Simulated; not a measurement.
# Charge state −1 of H_S in MgSc2S4 (Fd-3m)

How does the lattice of MgSc2S4 (Fd-3m) respond to H_S at charge −1, and which states lie at the filling edge? The model is a cell of 56 host atoms with 1 S taken out and 1 H put in.

Method: plane-wave PAW DFT, PBEsol; relaxation and single points of a defect supercell at fixed charge in a uniform background.

## Step 1: Set-up

The cell holds 56 atoms: 8 Mg, 16 Sc, 31 S and 1 H. Its edges and angles: a = 10.581 Å, b = 10.581 Å, c = 10.581 Å, α = 90.0°, β = 90.0°, γ = 90.0°. It derives from MgSc2S4 (space group Fd-3m). Nearest the centre at fractional (0.383, 0.617, 0.617): H26 at 0.00 Å, Mg6 at 2.44 Å, Sc12 at 2.56 Å, Sc13 at 2.56 Å, Sc18 at 2.56 Å, S55 at 3.50 Å, S41 at 3.50 Å, S40 at 3.50 Å. The cell carries charge −1.

Known beforehand: the electronic dielectric constant, 6.61, and the static one, 15.67, from a response run on this crystal (DFPT, PBEsol) at that run's own cell.

The cell's shortest repeat is 10.6 Å.

## Step 2: Relaxation, PBEsol

Random displacements of about 0.05 Å break the site symmetry at the start, so that the relaxation can reach a distorted minimum if there is one. Forces are taken at one point at (¼, ¼, ¼). The cell holds 1 electron more than the neutral one, with a uniform background that keeps it neutral on the whole.

File qm1.relax/input.yaml:

```yaml
crystal:
  lattice:
    - [10.58071308, 0.0, 0.0]
    - [0.0, 10.58071308, 0.0]
    - [0.0, 0.0, 10.58071308]
  atoms:
    - { symbol: Mg, position: [0.0, 0.0, 0.0] }
    - { symbol: Mg, position: [0.0, 0.5, 0.5] }
    - { symbol: Mg, position: [0.5, 0.0, 0.5] }
    - { symbol: Mg, position: [0.5, 0.5, 0.0] }
    - { symbol: Mg, position: [0.25, 0.25, 0.25] }
    - { symbol: Mg, position: [0.25, 0.75, 0.75] }
    - { symbol: Mg, position: [0.75, 0.25, 0.75] }
    - { symbol: Mg, position: [0.75, 0.75, 0.25] }
    - { symbol: Sc, position: [0.125, 0.125, 0.625] }
    - { symbol: Sc, position: [0.125, 0.625, 0.125] }
    - { symbol: Sc, position: [0.625, 0.125, 0.125] }
    - { symbol: Sc, position: [0.625, 0.625, 0.625] }
    - { symbol: Sc, position: [0.375, 0.375, 0.625] }
    - { symbol: Sc, position: [0.375, 0.875, 0.125] }
    - { symbol: Sc, position: [0.875, 0.375, 0.125] }
    - { symbol: Sc, position: [0.875, 0.875, 0.625] }
    - { symbol: Sc, position: [0.375, 0.125, 0.875] }
    - { symbol: Sc, position: [0.375, 0.625, 0.375] }
    - { symbol: Sc, position: [0.875, 0.125, 0.375] }
    - { symbol: Sc, position: [0.875, 0.625, 0.875] }
    - { symbol: Sc, position: [0.125, 0.375, 0.875] }
    - { symbol: Sc, position: [0.125, 0.875, 0.375] }
    - { symbol: Sc, position: [0.625, 0.375, 0.375] }
    - { symbol: Sc, position: [0.625, 0.875, 0.875] }
    - { symbol: S, position: [0.38308278, 0.11691722, 0.11691722] }
    - { symbol: S, position: [0.38308278, 0.61691722, 0.61691722] }
    - { symbol: S, position: [0.88308278, 0.11691722, 0.61691722] }
    - { symbol: S, position: [0.88308278, 0.61691722, 0.11691722] }
    - { symbol: S, position: [0.36691722, 0.36691722, 0.86691722] }
    - { symbol: S, position: [0.36691722, 0.86691722, 0.36691722] }
    - { symbol: S, position: [0.86691722, 0.36691722, 0.36691722] }
    - { symbol: S, position: [0.86691722, 0.86691722, 0.86691722] }
    - { symbol: S, position: [0.36691722, 0.13308278, 0.63308278] }
    - { symbol: S, position: [0.36691722, 0.63308278, 0.13308278] }
    - { symbol: S, position: [0.86691722, 0.13308278, 0.13308278] }
    - { symbol: S, position: [0.86691722, 0.63308278, 0.63308278] }
    - { symbol: S, position: [0.11691722, 0.11691722, 0.38308278] }
    - { symbol: S, position: [0.11691722, 0.61691722, 0.88308278] }
    - { symbol: S, position: [0.61691722, 0.11691722, 0.88308278] }
    - { symbol: S, position: [0.61691722, 0.61691722, 0.38308278] }
    - { symbol: S, position: [0.38308278, 0.38308278, 0.38308278] }
    - { symbol: S, position: [0.38308278, 0.88308278, 0.88308278] }
    - { symbol: S, position: [0.88308278, 0.38308278, 0.88308278] }
    - { symbol: S, position: [0.88308278, 0.88308278, 0.38308278] }
    - { symbol: S, position: [0.13308278, 0.36691722, 0.63308278] }
    - { symbol: S, position: [0.13308278, 0.86691722, 0.13308278] }
    - { symbol: S, position: [0.63308278, 0.36691722, 0.13308278] }
    - { symbol: S, position: [0.63308278, 0.86691722, 0.63308278] }
    - { symbol: S, position: [0.13308278, 0.13308278, 0.86691722] }
    - { symbol: S, position: [0.13308278, 0.63308278, 0.36691722] }
    - { symbol: S, position: [0.63308278, 0.13308278, 0.36691722] }
    - { symbol: S, position: [0.63308278, 0.63308278, 0.86691722] }
    - { symbol: S, position: [0.11691722, 0.38308278, 0.11691722] }
    - { symbol: S, position: [0.11691722, 0.88308278, 0.61691722] }
    - { symbol: S, position: [0.61691722, 0.38308278, 0.61691722] }
    - { symbol: S, position: [0.61691722, 0.88308278, 0.11691722] }
  supercell: [1, 1, 1]
  defects: [{ substitution: { at: 25, symbol: H } }]
total_charge: -1
basis:
  ecutwfc: 420
  xc_grid: 2
hamiltonian:
  xc: pbesol
kpoints:
  mp_grid: { grid: [1, 1, 1], shift: [0.25, 0.25, 0.25] }
scf:
  occupations: { method: fixed }
  max_iter: 60
output:
  forces: true
  charged_corrections: { epsilon: 6.61, static_epsilon: 15.67 }
relax:
  f_tol: 0.02
  max_steps: 80
  random_displacement: { amplitude: 0.05, seed: 3630 }
checkpoint:
  write: "../qm1.relax.run"
  compress: false
  write_wavefunctions: true
  write_every: 100000
```

Command:

```
dft run input.yaml --threads 4 --pin off --max-ram 7536MiB --backend cpu --events-out ev --progress --plain --runs-dir out
```

Numbers of over 12 decimals in the logs are rounded to 6 here.

The program printed:

```text
[... repeated set-up lines and file paths are left out, and long positions are rounded to six places ...]
Engine: dft, aarch64-unknown-linux-gnu
Pseudopotentials: kind: paw
Pseudopotential: Mg, paw, valence charge 10, recommended cutoff 420 eV (normal), Mg.paw
Pseudopotential: Sc, paw, valence charge 11, recommended cutoff 420 eV (normal), Sc.paw
Pseudopotential: S, paw, valence charge 6, recommended cutoff 420 eV (normal), S.paw
Pseudopotential: H, paw, valence charge 1, recommended cutoff 420 eV (normal), H.paw
Functional definition: PBEsol
  exchange = pbesol_x
  correlation = pbesol_c
Crystal: 56 atoms, lattice volume = 1184.527 Å³
Basis set: ecut = 420 eV, 23031 PW (Γ), exchange–correlation on 144×144×144 points (8 copies of the dense FFT grid, shifted against one another)
Bands: 278, of which v1, the nominal top of the filled ones, is band 222 counted from 1 (221 counted from 0)
Symmetry: 1 space group operations
k-points: 1
Non-local potential: Mg, projectors of the file, l = 0: 3, l = 1: 2, l = 2: 1
Non-local potential: Sc, projectors of the file, l = 0: 3, l = 1: 2, l = 2: 3, l = 3: 1
Non-local potential: S, projectors of the file, l = 0: 2, l = 1: 2, l = 2: 2
Non-local potential: H, projectors of the file, l = 0: 2, l = 1: 1
PAW form: soft (Blöchl's): semilocal exchange-correlation on the pseudo side does not see the compensation charge
PAW frozen core: Mg, regenerated for the run's functional, and the local potential with it (the file was generated under x = pbe(κ = 0.804, μ = 0.219515), c = pbe(β = 0.066725))
PAW frozen core: Sc, regenerated for the run's functional, and the local potential with it (the file was generated under x = pbe(κ = 0.804, μ = 0.219515), c = pbe(β = 0.066725))
PAW frozen core: S, regenerated for the run's functional, and the local potential with it (the file was generated under x = pbe(κ = 0.804, μ = 0.219515), c = pbe(β = 0.066725))
PAW one-centre angular grid: Mg, 110 points (default); XC on 64 Gauss nodes
PAW one-centre angular grid: Sc, 590 points (default); XC on 64 Gauss nodes
PAW one-centre angular grid: S, 110 points (default); XC on 64 Gauss nodes
PAW one-centre angular grid: H, 110 points (default); XC on 64 Gauss nodes
Initial density: superposition of atomic densities (neutral atoms scaled as one to the charged cell's electrons: chi_scale 0, normalization atom), corrected by the library's trained network
Initial wavefunctions: pseudopotential atomic-orbital guess
Functional: x = pbesol(κ = 0.804, μ = 0.123457), c = pbesol(β = 0.046)
SCF iter   1: F=—  HF=-76616.347788 eV  |F-HF|=—  |Δ(HF+E_count)|=         —  Δρ=7.94e-3  dr2=1.76e0  ethr=1.77e-3  ⟨swp⟩=4.0  Hψ=866  notcnv=0  defer=53
preconditioner: auto → Resta (q_TF=auto, 2.317 Å⁻¹)  ε∞=6.1  [insulator: Δε(μ)=0.077 eV  Ē_g=7.561 eV  n_scr=250 (ndim 8)  ℏωp=17.1 eV  f_vac=0.022  ε∞_Penn≈6.1]
SCF iter   2: F=—  HF=-76616.155815 eV  |F-HF|=—  |Δ(HF+E_count)|=   1.92e-1  Δρ=5.29e-3  dr2=7.20e-1  ethr=3.95e-4  ⟨swp⟩=2.0  Hψ=302  notcnv=0  defer=54
SCF iter   3: F=—  HF=-76616.077298 eV  |F-HF|=—  |Δ(HF+E_count)|=   7.85e-2  Δρ=2.33e-3  dr2=1.10e-1  ethr=1.62e-4  ⟨swp⟩=3.0  Hψ=407  notcnv=0  defer=54
SCF iter   4: F=—  HF=-76616.061596 eV  |F-HF|=—  |Δ(HF+E_count)|=   1.57e-2  Δρ=9.55e-4  dr2=2.33e-2  ethr=2.48e-5  ⟨swp⟩=4.0  Hψ=443  notcnv=0  defer=54
SCF iter   5: F=—  HF=-76616.059561 eV  |F-HF|=—  |Δ(HF+E_count)|=   2.03e-3  Δρ=3.31e-4  dr2=2.07e-3  ethr=5.25e-6  ⟨swp⟩=3.0  Hψ=296  notcnv=0  defer=54
SCF iter   6: F=—  HF=-76616.060531 eV  |F-HF|=—  |Δ(HF+E_count)|=   9.70e-4  Δρ=1.19e-4  dr2=3.18e-4  ethr=4.67e-7  ⟨swp⟩=2.0  Hψ=389  notcnv=0  defer=54
SCF iter   7: F=—  HF=-76616.060645 eV  |F-HF|=—  |Δ(HF+E_count)|=   1.14e-4  Δρ=5.47e-5  dr2=6.61e-5  ethr=7.17e-8  ⟨swp⟩=2.0  Hψ=399  notcnv=0  defer=54
SCF iter   8: F=—  HF=-76616.060681 eV  |F-HF|=—  |Δ(HF+E_count)|=   3.66e-5  Δρ=3.05e-5  dr2=2.31e-5  ethr=1.49e-8  ⟨swp⟩=2.0  Hψ=440  notcnv=0  defer=54
SCF iter   9: F=-76616.060688 eV  HF=-76616.060688 eV  |F-HF|=2.23e-7  |Δ(HF+E_count)|=   7.28e-6  Δρ=1.19e-5  dr2=3.40e-6  ethr=2.25e-9  ⟨swp⟩=4.0  Hψ=891  notcnv=0
SCF 1 converged in 9 iterations: F = -76616.060688 eV  dr2 = 3.40e-6
  greatest PAW one-centre occupation: 1.000 electrons in one spin orbital (limit 2), on the Mg atom at site 4 (counted from 0), in its partial waves of l = 0
relax step   1: F+E_penalty+E_count = -76616.06068817 eV  Δ(F+E_penalty+E_count) = +0.000e0 eV  max|allowed force component| = 7.042e-1 eV/Å  Δτ_max = 0.0000 Å  (9 SCF iters, dr2 threshold 1.00e-5 eV, accepted)
[... the SCF cycles and remarks between the steps are left out from here to the last step ...]
relax step   2: F+E_penalty+E_count = -76616.65319897 eV  Δ(F+E_penalty+E_count) = -5.925e-1 eV  max|allowed force component| = 2.759e-1 eV/Å  Δτ_max = 0.1950 Å  (8 SCF iters, dr2 threshold 3.10e-5 eV, accepted)
relax step   3: F+E_penalty+E_count = -76616.72905393 eV  Δ(F+E_penalty+E_count) = -7.585e-2 eV  max|allowed force component| = 1.678e-1 eV/Å  Δτ_max = 0.1369 Å  (8 SCF iters, dr2 threshold 4.76e-6 eV, accepted)
relax step   4: F+E_penalty+E_count = -76616.75051397 eV  Δ(F+E_penalty+E_count) = -2.146e-2 eV  max|allowed force component| = 1.112e-1 eV/Å  Δτ_max = 0.1098 Å  (7 SCF iters, dr2 threshold 4.32e-6 eV, accepted)
relax step   5: F+E_penalty+E_count = -76616.76736358 eV  Δ(F+E_penalty+E_count) = -1.685e-2 eV  max|allowed force component| = 1.463e-1 eV/Å  Δτ_max = 0.1046 Å  (7 SCF iters, dr2 threshold 4.58e-6 eV, accepted)
relax step   6: F+E_penalty+E_count = -76616.74013952 eV  Δ(F+E_penalty+E_count) = +2.722e-2 eV  max|allowed force component| = 2.756e-1 eV/Å  Δτ_max = 0.1969 Å  (7 SCF iters, dr2 threshold 9.41e-6 eV, rejected (line search))
relax step   7: F+E_penalty+E_count = -76616.78159750 eV  Δ(F+E_penalty+E_count) = -1.423e-2 eV  max|allowed force component| = 7.797e-2 eV/Å  Δτ_max = 0.0532 Å  (10 SCF iters, accepted)
relax step   8: F+E_penalty+E_count = -76616.78420498 eV  Δ(F+E_penalty+E_count) = -2.607e-3 eV  max|allowed force component| = 7.140e-2 eV/Å  Δτ_max = 0.0992 Å  (8 SCF iters, dr2 threshold 1.73e-6 eV, accepted)
relax step   9: F+E_penalty+E_count = -76616.78798200 eV  Δ(F+E_penalty+E_count) = -3.777e-3 eV  max|allowed force component| = 3.134e-2 eV/Å  Δτ_max = 0.0670 Å  (7 SCF iters, dr2 threshold 1.45e-6 eV, accepted)
relax step  10: F+E_penalty+E_count = -76616.78788839 eV  Δ(F+E_penalty+E_count) = +9.361e-5 eV  max|allowed force component| = 2.785e-2 eV/Å  Δτ_max = 0.0153 Å  (8 SCF iters, rejected (line search))
relax step  11: F+E_penalty+E_count = -76616.78798257 eV  Δ(F+E_penalty+E_count) = -5.656e-7 eV  max|allowed force component| = 3.129e-2 eV/Å  Δτ_max = 0.0000 Å  (8 SCF iters, accepted)
relax step  12: F+E_penalty+E_count = -76616.78788738 eV  Δ(F+E_penalty+E_count) = +9.518e-5 eV  max|allowed force component| = 2.787e-2 eV/Å  Δτ_max = 0.0157 Å  (8 SCF iters, rejected (line search))
SCF iter   1: F=—  HF=-76616.788918 eV  |F-HF|=—  |Δ(HF+E_count)|=         —  Δρ=3.07e-4  dr2=9.53e-4  ethr=2.38e-6  ⟨swp⟩=5.0  Hψ=553  notcnv=0  defer=54
SCF iter   2: F=—  HF=-76616.788787 eV  |F-HF|=—  |Δ(HF+E_count)|=   1.31e-4  Δρ=1.67e-4  dr2=2.74e-4  ethr=2.15e-7  ⟨swp⟩=2.0  Hψ=297  notcnv=0  defer=54
SCF iter   3: F=—  HF=-76616.788743 eV  |F-HF|=—  |Δ(HF+E_count)|=   4.35e-5  Δρ=5.59e-5  dr2=9.85e-5  ethr=6.16e-8  ⟨swp⟩=2.0  Hψ=438  notcnv=0  defer=51
SCF iter   4: F=—  HF=-76616.788686 eV  |F-HF|=—  |Δ(HF+E_count)|=   5.72e-5  Δρ=1.82e-5  dr2=7.82e-6  ethr=2.22e-8  ⟨swp⟩=2.0  Hψ=391  notcnv=0  defer=51
SCF iter   5: F=—  HF=-76616.788686 eV  |F-HF|=—  |Δ(HF+E_count)|=   1.00e-7  Δρ=7.39e-6  dr2=1.23e-6  ethr=1.76e-9  ⟨swp⟩=2.0  Hψ=321  notcnv=0  defer=51
SCF iter   6: F=—  HF=-76616.788686 eV  |F-HF|=—  |Δ(HF+E_count)|=   1.52e-8  Δρ=2.75e-6  dr2=1.43e-7  ethr=2.77e-10  ⟨swp⟩=2.0  Hψ=399  notcnv=0  defer=51
SCF iter   7: F=-76616.788686 eV  HF=-76616.788686 eV  |F-HF|=1.13e-8  |Δ(HF+E_count)|=   3.90e-8  Δρ=1.12e-6  dr2=3.08e-8  ethr=2.25e-11  ⟨swp⟩=4.0  Hψ=897  notcnv=0
SCF 13 converged in 7 iterations: F = -76616.788686 eV  dr2 = 3.08e-8
relax step  13: F+E_penalty+E_count = -76616.78868581 eV  Δ(F+E_penalty+E_count) = -7.032e-4 eV  max|allowed force component| = 4.881e-3 eV/Å  Δτ_max = 0.0076 Å  (7 SCF iters, accepted)
NSCF: frozen V_eff on 1 k-points
the band table was solved once a step of the walk had ended and its energy, with any forces and stress, was formed, with the checks that follow a solve (1190 applications of the Hamiltonian). They found nothing against the state; [...]
SCF converged after 7 iterations
Free energy (F): -76616.788686 eV
Harris-Foulkes:  -76616.788686 eV  (|F-HF|=1.13e-8)
Internal energy: -76616.788686 eV  (E = F + TS)
E sigma→0 (E₀):  -76616.788686 eV
Fermi energy:    7.662043 eV
--- Per-component energies (eV) ---
  E_band       = -5859.900253
  E_kinetic    = 8156.462700
  E_local      = -33569.119780  (includes V_loc(G=0)·N_el)
  E_nonlocal   = 2955.855894
  E_hartree    = 11966.110691
  E_xc         = -4915.669943
  E_vxc        = -5132.307371  (∫ρ·V_xc dr)
  E_paw        = -35260.238447  (= ΣΔE_a)
  E_vpaw       = -2203.015209  (= ΣTr[D̂ρ^β])
  E_aug_tail   = -0.000860  (compensation charges beyond the density's cutoff)
  E_ewald      = -25954.644669
  E_core_change = 4.455727  (= ΣΔE_core)
  E_smearing   = -0.000000  (= −TS)
  E_closure    = 0.000000  (closes the sum)
  E_deformation_potential = -13.331974  (in the stress; not in F)
  Σ components = -76616.788686   (vs F -76616.788686, Δ=0.00e0)
--- Forces (eV/Å), atoms counted from 1 ---
  atom   1  Mg    -0.00096246    -0.00052492    -0.00012061
  atom   2  Mg    -0.00389122    -0.00046518    -0.00010566
  [... 3 atoms left out ...]
  atom   6  Mg     0.00193797     0.00062995     0.00022208
  [... 5 atoms left out ...]
  atom  12  Sc    -0.00488061    -0.00012502     0.00027955
  atom  13  Sc    -0.00466699     0.00073853     0.00079680
  [... 4 atoms left out ...]
  atom  18  Sc    -0.00264193     0.00036530     0.00101856
  [... 7 atoms left out ...]
  atom  26  H      0.00419269     0.00154314     0.00180320
  [... 13 atoms left out ...]
  atom  40  S     -0.00242205    -0.00201174    -0.00230442
  atom  41  S      0.00370043    -0.00024619    -0.00227125
  [... 3 atoms left out ...]
  atom  45  S      0.00178890     0.00099662    -0.00056502
  [... 4 atoms left out ...]
  atom  50  S      0.00052679    -0.00043786    -0.00054357
  [... 4 atoms left out ...]
  atom  55  S     -0.00132578     0.00006301    -0.00143106
  [... 1 atom left out ...]
  max |Σ_I F_I| component: 2.60e-5 eV/Å
--- Charged-cell corrections in eV (Makov–Payne, q = -1.000 e, ε = 15.670) ---
  F (periodic)     = -76616.788686  (uncorrected; the corrections below are reported, never added to it)
  E_corr1          = +0.123209  (monopole, q²α_M/2εL)
  F Makov-Payne    = -76616.665477  (F + E_corr1; no measured alignment; for a localised charge, not one spread in a band: unchecked)
  no potential alignment in this run, which stands beside a crystal: run the host's input off dft write-host-input, and read the two finished runs by dft place-levels (neither reads a slab, a wire or a sheet, whose cell leaves a vacuum)
--- Band table (eV) ---
  k-point 0: bands = ["-68.9804", "-68.5431", "-68.5411", "-68.5410", [... 270 left out ...] "9.9488", "9.9771", "9.9860", "10.0249"]
--- Relaxed structure (13 steps of the walk, 10 accepted, 0 SCFs on fresh bases) ---
  F+E_penalty+E_count = -76616.78868581 eV   max|allowed force component| = 4.881e-3 eV/Å
  atoms:
    - { symbol: Mg, position: [0.000189, 0.000560, 0.000566] }
    - { symbol: Mg, position: [0.000893, 0.497686, 0.497683] }
    [... 3 atoms left out ...]
    - { symbol: Mg, position: [0.267865, 0.730953, 0.730959] }
    [... 5 atoms left out ...]
    - { symbol: Sc, position: [0.638628, 0.627509, 0.627518] }
    - { symbol: Sc, position: [0.371490, 0.365460, 0.627910] }
    [... 4 atoms left out ...]
    - { symbol: Sc, position: [0.371498, 0.627920, 0.365539] }
    [... 7 atoms left out ...]
    - { symbol: H, position: [0.378295, 0.617104, 0.617003] }
    [... 13 atoms left out ...]
    - { symbol: S, position: [0.611956, 0.620011, 0.388463] }
    - { symbol: S, position: [0.379486, 0.387924, 0.387958] }
    [... 3 atoms left out ...]
    - { symbol: S, position: [0.133860, 0.368249, 0.633162] }
    [... 4 atoms left out ...]
    - { symbol: S, position: [0.133903, 0.633171, 0.368301] }
    [... 4 atoms left out ...]
    - { symbol: S, position: [0.611929, 0.388403, 0.620005] }
    [... 1 atom left out ...]
```

Elapsed: 2.8 min, on 4 threads of Arm Neoverse V2, shared host; peak memory 2 GiB; 11 min of CPU time.

Step by step:

| step | energy less that of the first step (eV) | largest force component (eV/Å) |
| --- | --- | --- |
| 1 | 0.0000 | 0.7042 |
| 2 | -0.5925 | 0.2759 |
| 3 | -0.6684 | 0.1678 |
| 4 | -0.6898 | 0.1112 |
| 5 | -0.7067 | 0.1463 |
| 6 | -0.6795 | 0.2756 |
| 7 | -0.7209 | 0.0780 |
| 8 | -0.7235 | 0.0714 |
| 9 | -0.7273 | 0.0313 |
| 10 | -0.7272 | 0.0279 |
| 11 | -0.7273 | 0.0313 |
| 12 | -0.7272 | 0.0279 |
| 13 | -0.7280 | 0.0049 |

Relaxation steps 6, 10, 12 were tried and not accepted.

The atoms that moved most (Å, from the sites as typed, ahead of the random displacement, the mean shift of all atoms taken out):

| atom | dx | dy | dz | length |
| --- | --- | --- | --- | --- |
| Mg6 | 0.185 | -0.202 | -0.202 | 0.341 |
| Sc12 | 0.140 | 0.026 | 0.026 | 0.145 |
| Sc13 | -0.041 | -0.102 | 0.030 | 0.114 |
| Sc18 | -0.041 | 0.030 | -0.101 | 0.113 |
| S42 | -0.027 | -0.065 | -0.065 | 0.096 |
| S40 | -0.056 | 0.032 | 0.056 | 0.086 |
| S55 | -0.057 | 0.056 | 0.032 | 0.086 |
| S41 | -0.042 | 0.050 | 0.051 | 0.083 |

The largest force component ends at 0.0049 eV/Å, within the tolerance of 0.02 eV/Å. The energy fell by 0.73 eV, counted from the randomly displaced start.

Neighbours of H26 at the end:

| atom | distance (Å) |
| --- | --- |
| Mg6 | 2.066 |
| Sc18 | 2.664 |
| Sc13 | 2.666 |
| Sc12 | 2.759 |
| S41 | 3.428 |
| S40 | 3.458 |
| S55 | 3.459 |
| S50 | 3.693 |
| S45 | 3.695 |
| S30 | 3.721 |
| S29 | 3.722 |

[end of part 1 of 2]

[Logs are printed without paths, hosts, clocks, repeated set-up lines and the standing remarks that a program may print on its own settings, such as how far it seeks lower states.]

[Hosts, paths, dates, database ids (printed as entryN), source tags and the programs' standing remarks are cut or masked in the printed files.]

[A defect's name tells the site on which it was built; relaxed atoms can leave that site.]

[For some hosts the program warned that the k-mesh of the response run may be too coarse for force constants and the static dielectric constant; such warnings are not shown here.]
